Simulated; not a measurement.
# Al (Fm-3m): ballistic conductance

Wanted: the ballistic conductance of Al (Fm-3m) along low-index directions, as a figure of merit for narrow wires.

Main program and level: unnamed code; plane-wave DFT, r2SCAN, PAW files; ballistic transport by layer matching (Landauer), zero bias.

This is a report of a sequence of runs, with most program output left out.

## (1) The structure

Symmetry: Fm-3m, No. 225, cubic system. Conventional cell: a = 4.050 Å, b = 4.050 Å, c = 4.050 Å, α = 90.00°, β = 90.00°, γ = 90.00°. Nearest to Al lie 12 Al at 2.86 Å.

## (2) The bulk crystal

A single point of the primitive cell comes first: the pressure and the density of states show where the cell and the Fermi level stand, and the states by energy give velocity sums over the whole Fermi surface.

File input.yaml:

```yaml
crystal:
  lattice:
    - [0.0, 2.024805, 2.024805]
    - [2.024805, 0.0, 2.024805]
    - [2.024805, 2.024805, 0.0]
  atoms:
    - { symbol: Al, position: [0.0, 0.0, 0.0] }
hamiltonian:
  xc: r2scan
scf:
  occupations: { method: fermi_dirac, width: 0.1 }
kpoints:
  mp_grid: { grid: [17, 17, 17] }
output:
  states_by_energy: { minimum_broadening: 0.025 }
  dos: { projected: false, e_range: [-8, 6], de: 0.05 }
  forces: true
  stress: true
```

Run with:

```
$ dft run input.yaml --threads 2 --pin off --max-ram 4096MiB --backend cpu --events-out ev --progress --plain --runs-dir out
```

It took 22 s on 2 threads of AMD EPYC 9R45, shared host; peak memory 0.75 GiB.

This step gave:

```yaml
free_energy: -540.4113 eV
energy_at_zero_smearing: -540.4055 eV
fermi_energy: 7.913 eV
pressure: -3.469 GPa
```

The density of states has structure finer than the step of the table below, so its rows give means over 0.5 eV, whole bins alone (the curve runs from -8 to 6 eV). Peaks (eV: height): -5.15: 0.333, -3.15: 0.387, -1.70: 0.364, -0.65: 0.432.

Cut short of the highest computed levels, where the bands run out. Table of density of states by energy, zero at the Fermi level; means over each step:

```
energy (eV)  density of states (states/eV a cell)
       -7.5                                 0.227
       -7.0                                 0.241
       -6.5                                 0.255
       -6.0                                 0.269
       -5.5                                 0.294
       -5.0                                 0.315
       -4.5                                 0.290
       -4.0                                 0.306
       -3.5                                 0.343
       -3.0                                 0.365
       -2.5                                 0.348
       -2.0                                 0.306
       -1.5                                 0.332
       -1.0                                 0.403
       -0.5                                 0.369
        0.0                                 0.328
        0.5                                 0.406
        1.0                                 0.413
        1.5                                 0.394
        2.0                                 0.401
        2.5                                 0.429
        3.0                                 0.433
        3.5                                 0.444
        4.0                                 0.455
        4.5                                 0.469
        5.0                                 0.484
        5.5                                 0.522
```

The pressure of -3.5 GPa shows that this functional would shrink the cell, by an amount that the stiffness sets; the lattice is kept as given.

## (3) Current along the normal of (100)

The cell is set up so that its first two vectors span the (100) plane. A perfect crystal passes every channel, so the count of right-moving states at the Fermi level is the result. The mesh across the current, 28×28, is finer than the density's, because channels open and close sharply across the zone. Energies from -0.27 to 0.27 eV in steps of 0.036 eV cover the slope of the Fermi function at 300 K, so the program can form a conductance.

System of this step: Al. The structure is cubic, space group Fm-3m (No. 225). The conventional cell has a = 4.050 Å, b = 4.050 Å, c = 4.050 Å, α = 90.00°, β = 90.00°, γ = 90.00°. Nearest to Al lie 12 Al at 2.86 Å. built on the (1 0 0) plane.

File input.yaml:

```yaml
crystal:
  lattice:
    - [2.8635066922, 0.0, 0.0]
    - [0.0, 2.8635066922, 0.0]
    - [0.0, 0.0, 4.04961]
  atoms:
    - { symbol: Al, position: [0.0, 0.0, 0.0] }
    - { symbol: Al, position: [0.5, 0.5, 0.5] }
hamiltonian:
  xc: r2scan
scf:
  occupations: { method: fermi_dirac, width: 0.1 }
kpoints:
  mp_grid: { grid: [14, 14, 10] }
output:
  transmission:
    leads: [[0, 0]]
    kmesh: [28, 28]
    e_range: [-0.27, 0.27]
    de: 0.036
```

Elapsed: 27 s, on 2 threads; peak memory 0.45 GiB.

This step gave:

```yaml
free_energy: -1080.8142 eV
energy_at_zero_smearing: -1080.8014 eV
fermi_energy: 7.925 eV
cell_area: 8.200 Å²
ballistic_conductance_of_the_lead: 1.47e15 S/m²
estimated_errors_of_the_lead_s_conductance: 0, 4.9, 0 % (band edges, k-mesh, distance from neutral)
lead_conductance_per_cell: 1.556 G₀
```

Per spin. The open channels, zone mean, lead by energy, zero at the Fermi level:

```
energy (eV)  open channels, zone mean, lead
     -0.270                            1.44
     -0.234                            1.42
     -0.198                            1.45
     -0.162                            1.47
     -0.126                            1.48
     -0.090                            1.52
     -0.054                            1.50
     -0.018                            1.53
      0.018                            1.56
      0.054                            1.61
      0.090                            1.62
      0.126                            1.66
      0.162                            1.66
      0.198                            1.62
      0.234                            1.64
      0.270                            1.64
```

Open channels over k1 and k2. At -0.0180 eV from the Fermi level (the log's summary may quote the solved energy on the other side of it).

Values, 12 rows by 16 columns, each cell a mean:
```
1.49 2.47 1.86 1.94 2.00 1.96 1.86 1.86 1.86 1.86 1.88 2.00 2.00 1.84 2.08 2.65
2.20 2.00 2.76 2.02 1.53 1.20 1.00 1.00 1.00 1.00 1.04 1.29 1.71 2.49 2.51 1.78
2.00 1.96 1.94 1.37 1.00 1.00 1.31 1.43 1.67 1.43 1.12 1.00 1.18 1.55 1.96 2.00
2.00 1.96 1.24 1.00 1.18 1.06 1.06 1.43 1.43 1.31 1.00 1.24 1.00 1.00 1.63 2.00
2.00 1.71 1.00 1.00 1.53 1.04 1.00 1.00 1.00 1.00 1.00 1.16 1.41 1.00 1.14 2.00
2.00 1.71 1.00 1.24 2.00 1.14 1.00 1.00 1.00 1.00 1.00 1.57 1.76 1.06 1.14 2.00
2.00 1.71 1.00 1.00 1.94 1.12 1.00 1.00 1.00 1.00 1.00 1.49 1.57 1.00 1.14 2.00
2.00 1.80 1.08 1.00 1.16 1.00 1.00 1.00 1.00 1.00 1.00 1.00 1.16 1.00 1.31 2.00
2.00 2.00 1.53 1.00 1.18 1.06 1.37 1.86 1.86 1.73 1.12 1.24 1.00 1.12 1.84 2.00
2.00 1.84 2.27 1.82 1.08 1.00 1.00 1.00 1.24 1.00 1.00 1.00 1.33 2.18 1.98 1.94
1.98 2.47 2.51 1.94 1.88 1.59 1.29 1.29 1.29 1.29 1.35 1.71 2.00 2.04 2.76 1.94
1.84 1.76 2.08 2.00 2.00 2.00 2.00 2.00 2.00 2.00 2.00 2.00 2.00 1.96 2.18 1.69
```
Columns: k1 (b1) from -0.5 to 0.464; rows upwards: k2 (b2) from -0.5 to 0.464.

K parallel (0, 0); listed up to 1.5 Å⁻¹. Im kz of the slowest decaying states against energy, zero at the Fermi level:

```
energy (eV)  decay 1 (Å⁻¹)  decay 2 (Å⁻¹)  decay 3 (Å⁻¹)
     -0.270           1.20           1.36              -
     -0.234           1.20           1.36              -
     -0.198           1.19           1.36              -
     -0.162           1.19           1.35              -
     -0.126           1.19           1.35              -
     -0.090           1.18           1.34              -
     -0.054           1.18           1.34              -
     -0.018           1.17           1.34              -
      0.018           1.17           1.33              -
      0.054           1.17           1.33              -
      0.090           1.16           1.32              -
      0.126           1.16           1.32              -
      0.162           1.15           1.31              -
      0.198           1.15           1.31           1.50
      0.234           1.15           1.31           1.50
      0.270           1.14           1.30           1.49
```

The program's largest error estimate for it is 4.9 %, from the k-mesh.

By hand: G/A = G0 N/A = 7.748×10⁻⁵ S × 1.556 / 8.200×10⁻²⁰ m² = 1.47×10¹⁵ S/m², with N the thermal mean of the channels per spin.

## (4) Current along the normal of (110)

The cell is set up so that its first two vectors span the (110) plane. A perfect crystal passes every channel, so the count of right-moving states at the Fermi level is the result.

This run holds the same structure in another cell (b 2.864 → 4.050 Å, c 4.050 → 2.864 Å).

File input.yaml:

```yaml
crystal:
  lattice:
    - [2.8635066922, 0.0, 0.0]
    - [0.0, 4.04961, 0.0]
    - [0.0, 0.0, 2.8635066922]
  atoms:
    - { symbol: Al, position: [0.0, 0.0, 0.0] }
    - { symbol: Al, position: [0.5, 0.5, 0.5] }
hamiltonian:
  xc: r2scan
scf:
  occupations: { method: fermi_dirac, width: 0.1 }
kpoints:
  mp_grid: { grid: [14, 10, 14] }
output:
  transmission:
    leads: [[0, 0]]
    kmesh: [28, 20]
    e_range: [-0.27, 0.27]
    de: 0.036
```

Run time: 57 s. Hardware: 2 threads; peak memory 0.43 GiB; 1.8 min of CPU time.

This step gave:

```yaml
cell_area: 11.60 Å²
ballistic_conductance_of_the_lead: 1.37e15 S/m²
estimated_errors_of_the_lead_s_conductance: 0, 6.8, 0.2 % (band edges, k-mesh, distance from neutral)
lead_conductance_per_cell: 2.047 G₀
```

Per spin. The open channels, zone mean, lead by energy, zero at the Fermi level:

```
energy (eV)  open channels, zone mean, lead
     -0.270                            1.93
     -0.234                            1.93
     -0.198                            1.97
     -0.162                            1.97
     -0.126                            2.01
     -0.090                            2.02
     -0.054                            2.00
     -0.018                            2.02
      0.018                            2.07
      0.054                            2.12
      0.090                            2.11
      0.126                            2.10
      0.162                            2.19
      0.198                            2.21
      0.234                            2.22
      0.270                            2.19
```

Open channels over k1 and k2. At -0.0180 eV from the Fermi level (the log's summary may quote the solved energy on the other side of it).

Values, 12 rows by 16 columns, each cell a mean:
```
1.37 0.91 1.60 1.94 2.00 2.00 2.00 2.00 2.00 2.00 2.00 2.00 2.09 1.80 1.14 1.26
1.49 3.09 1.86 1.00 2.23 2.00 2.00 2.00 2.00 2.00 2.00 2.00 1.80 1.23 2.40 2.91
3.14 3.54 2.37 1.00 1.43 2.00 2.00 2.00 2.00 2.00 2.00 2.00 1.00 1.34 3.14 2.86
3.83 1.71 2.77 1.86 1.86 2.14 2.00 2.00 2.00 2.00 2.00 2.57 1.00 2.71 2.26 2.49
2.57 2.29 1.80 1.69 1.17 1.91 2.40 2.40 2.63 2.40 2.31 1.57 1.00 2.14 1.69 2.71
2.00 2.51 2.89 2.54 2.11 2.29 2.20 2.20 2.66 2.20 2.20 2.54 2.11 2.51 2.91 2.17
2.17 2.69 2.14 1.34 1.00 1.46 1.80 1.80 2.49 1.80 1.74 1.17 1.00 1.80 2.31 2.66
3.43 1.66 2.31 1.86 1.69 2.14 2.20 2.20 2.20 2.20 2.17 2.34 1.00 2.60 1.74 2.43
3.49 2.86 2.83 1.34 1.60 2.06 2.00 2.00 2.00 2.00 2.00 2.23 1.00 2.03 2.97 2.80
2.23 3.49 1.86 1.00 1.89 2.00 2.00 2.00 2.00 2.00 2.00 2.00 1.46 1.11 2.80 2.86
1.43 2.00 1.77 1.31 2.11 2.00 2.00 2.00 2.00 2.00 2.00 2.00 1.86 1.46 1.77 2.46
0.46 0.00 0.91 3.43 2.00 2.00 2.00 2.00 2.00 2.00 2.00 2.00 2.69 2.57 0.23 0.00
```
Columns: k1 (b1) from -0.5 to 0.464; rows upwards: k2 (b2) from -0.5 to 0.45.

K parallel (0, 0); listed up to 1.5 Å⁻¹. The Im kz of the slowest decaying states by energy, zero at the Fermi level:

```
energy (eV)  decay 1 (Å⁻¹)  decay 2 (Å⁻¹)
     -0.270           1.36           1.38
     -0.234           1.35           1.38
     -0.198           1.35           1.37
     -0.162           1.35           1.37
     -0.126           1.34           1.37
     -0.090           1.34           1.36
     -0.054           1.33           1.36
     -0.018           1.33           1.36
      0.018           1.33           1.36
      0.054           1.32           1.35
      0.090           1.32           1.35
      0.126           1.31           1.35
      0.162           1.31           1.34
      0.198           1.30           1.34
      0.234           1.30           1.34
      0.270           1.30           1.33
```

The ballistic conductance of the lead is 1.4e15 S/m², 7.0 % under the 1.5e15 S/m² of the last finished run, no more than the error estimates, leads' steps apart, of 4.9 and 6.8 % together.

## (5) Current along the normal of (111)

The cell is set up so that its first two vectors span the (111) plane. A perfect crystal passes every channel, so the count of right-moving states at the Fermi level is the result.

System of this step: Al. The structure is cubic, space group Fm-3m (No. 225). The conventional cell has a = 4.050 Å, b = 4.050 Å, c = 4.050 Å, α = 90.00°, β = 90.00°, γ = 90.00°. Nearest to Al lie 12 Al at 2.86 Å. built on the (1 1 1) plane.

File input.yaml:

```yaml
crystal:
  lattice:
    - [2.8635066922, 0.0, 0.0]
    - [-1.4317533461, 2.4798695393, 0.0]
    - [0.0, 0.0, 7.0141302708]
  atoms:
    - { symbol: Al, position: [0.0, 0.0, 0.0] }
    - { symbol: Al, position: [0.3333333333, 0.6666666667, 0.3333333333] }
    - { symbol: Al, position: [0.6666666667, 0.3333333333, 0.6666666667] }
hamiltonian:
  xc: r2scan
scf:
  occupations: { method: fermi_dirac, width: 0.1 }
kpoints:
  mp_grid: { grid: [16, 16, 6] }
output:
  transmission:
    leads: [[0, 0]]
    kmesh: [34, 34]
    e_range: [-0.27, 0.27]
    de: 0.036
```

The job ended after 26 s (2 threads; peak memory 0.52 GiB; 50 s of CPU time).

This step gave:

* free energy: -1621.2354 eV
* energy at zero smearing: -1621.2184 eV
* Fermi energy: 7.927 eV
* cell area: 7.101 Å²
* ballistic conductance of the lead: 1.39e15 S/m²
* estimated errors of the lead's conductance: 0, 2.7, 0.3 % (band edges, k-mesh, distance from neutral)
* lead conductance per cell: 1.277 G₀

Per spin. Table of open channels, zone mean, lead by energy, zero at the Fermi level:

```
energy (eV)  open channels, zone mean, lead
     -0.270                            1.21
     -0.234                            1.21
     -0.198                            1.21
     -0.162                            1.20
     -0.126                            1.24
     -0.090                            1.24
     -0.054                            1.25
     -0.018                            1.24
      0.018                            1.29
      0.054                            1.30
      0.090                            1.31
      0.126                            1.35
      0.162                            1.37
      0.198                            1.37
      0.234                            1.38
      0.270                            1.39
```

Open channels over k1 and k2. At -0.0180 eV from the Fermi level (the log's summary may quote the solved energy on the other side of it).

Ten even steps from '0' (0.00) to '9' (2.00), each cell a mean:
```
9985666555555666889999996655699999
9658999555555699886699999951699999
5599994445555555799974799740025999
5599665554554455566698566950001596
7444444444444444444444447442222244
5555555555555555555555555555895995
7555555555555555555555555557599997
4464444444444444444444444444658999
7597555555555555555555555555975999
9689644444444444444444444444599599
9959985555555555555555555555599869
9995995555555555555555555555558968
9998698445555555555554444444455995
4999747444444444444444444444444474
5999984544444444444444444444444444
7599797744544454444444444444444444
5555455455555555555555555555555555
7472000047744774444444444444444774
4999410048996589996444444444499994
7999772047999777799774444444799974
9999998448899999966888444444888569
9999664844866699999884448448444899
```
Columns: k1 (b1) from -0.5 to 0.471; rows upwards: k2 (b2) from -0.5 to 0.471.

The ballistic conductance of the lead is 1.4e15 S/m², 1.9 % over the 1.4e15 S/m² of the last finished run, within the error estimates, leads' steps apart, of 6.8 and 2.7 %.

## (6) Current along the normal of (211)

The cell is set up so that its first two vectors span the (211) plane. A perfect crystal passes every channel, so the count of right-moving states at the Fermi level is the result.

System of this step: Al. It takes space group Fm-3m (No. 225, cubic). Conventional cell: a = 4.050 Å, b = 4.050 Å, c = 4.050 Å, α = 90.00°, β = 90.00°, γ = 90.00°. Nearest to Al lie 12 Al at 2.86 Å. built on the (2 1 1) plane.

File input.yaml:

```yaml
crystal:
  lattice:
    - [7.0141302708, 0.0, 0.0]
    - [0.0, 2.8635066922, 0.0]
    - [0.0, 0.0, 4.9597390786]
  atoms:
    - { symbol: Al, position: [0.0, 0.0, 0.0] }
    - { symbol: Al, position: [0.3333333333, 0.5, 0.1666666667] }
    - { symbol: Al, position: [0.6666666667, 0.0, 0.3333333333] }
    - { symbol: Al, position: [0.0, 0.5, 0.5] }
    - { symbol: Al, position: [0.3333333333, 0.0, 0.6666666667] }
    - { symbol: Al, position: [0.6666666667, 0.5, 0.8333333333] }
hamiltonian:
  xc: r2scan
scf:
  occupations: { method: fermi_dirac, width: 0.1 }
kpoints:
  mp_grid: { grid: [6, 14, 8] }
output:
  transmission:
    leads: [[0, 0]]
    kmesh: [12, 28]
    e_range: [-0.27, 0.27]
    de: 0.036
```

Run time: 4.3 min. Hardware: 2 threads; peak memory 0.8 GiB; 8.3 min of CPU time.

Numbers from this step:

```
free energy                                : -3242.4526 eV
energy at zero smearing                    : -3242.4149 eV
Fermi energy                               : 7.923 eV
cell area                                  : 20.09 Å²
ballistic conductance of the lead          : 1.42e15 S/m²
estimated errors of the lead's conductance : 0, 3.9, 0.1 % (band edges, k-mesh, distance from neutral)
lead conductance per cell                  : 3.673 G₀
```

Per spin. Table of open channels, zone mean, lead by energy, zero at the Fermi level:

```
energy (eV)  open channels, zone mean, lead
     -0.270                            3.46
     -0.234                            3.47
     -0.198                            3.44
     -0.162                            3.50
     -0.126                            3.53
     -0.090                            3.58
     -0.054                            3.64
     -0.018                            3.66
      0.018                            3.67
      0.054                            3.79
      0.090                            3.85
      0.126                            3.90
      0.162                            3.88
      0.198                            3.88
      0.234                            3.86
      0.270                            3.91
```

Open channels over k1 and k2. At -0.0180 eV from the Fermi level (the log's summary may quote the solved energy on the other side of it).

Ten even steps from '_' (2.00) to '@' (6.00), each cell a mean:
```
**++%%@@####++####@@%%++
@@##++****##**##****++##
@@++..::++++##++++::..++
++::__====::--::====__::
__....--++--++--++--....
__..__++##++++++##++__..
____..--++------++--..__
==____::++==::==++::____
==::__::====::====::__::
++::__::++++::++++::__::
++::__::++++::++++::__::
++::__::++++::++++::__::
++::__::++++::++++::__::
++____::++++::++++::____
____..::++--::--++::..__
__..__++##++++++##++__..
__....--**--++--**--....
--::__==++::--::++==__::
@@++__::++++##++++::__++
@@##++++++##**##++++++##
##**##@@####++####@@##**
++%%****++@@%%@@++****%%
```
Columns: k1 (b1) from -0.5 to 0.417; rows upwards: k2 (b2) from -0.5 to 0.464.

K parallel (0, 0); listed up to 1.5 Å⁻¹. Im kz of the slowest decaying states against energy, zero at the Fermi level:

```
energy (eV)  decay 1 (Å⁻¹)  decay 2 (Å⁻¹)  decay 3 (Å⁻¹)
     -0.270          0.468           1.36           1.38
     -0.234          0.457           1.36           1.37
     -0.198          0.447           1.35           1.37
     -0.162          0.435           1.35           1.37
     -0.126          0.424           1.34           1.36
     -0.090          0.412           1.34           1.36
     -0.054          0.400           1.34           1.36
     -0.018          0.387           1.33           1.36
      0.018          0.374           1.33           1.35
      0.054          0.360           1.32           1.35
      0.090          0.346           1.32           1.35
      0.126          0.332           1.32           1.34
      0.162          0.316           1.31           1.34
      0.198          0.300           1.31           1.34
      0.234          0.283           1.30           1.33
      0.270          0.264           1.30           1.33
```

The ballistic conductance of the lead is 1.4e15 S/m², 1.7 % over the 1.4e15 S/m² of the last finished run, within the error estimates, leads' steps apart, of 2.7 and 3.9 %.

(Part 1 of 2 ends here.)

[Logs are printed without paths, hosts, clocks, repeated set-up lines and the standing remarks that a program may print on its own settings, such as how far it seeks lower states.]

[Hosts, paths, dates, database ids (printed as entryN), source tags and the programs' standing remarks are cut or masked in the printed files.]
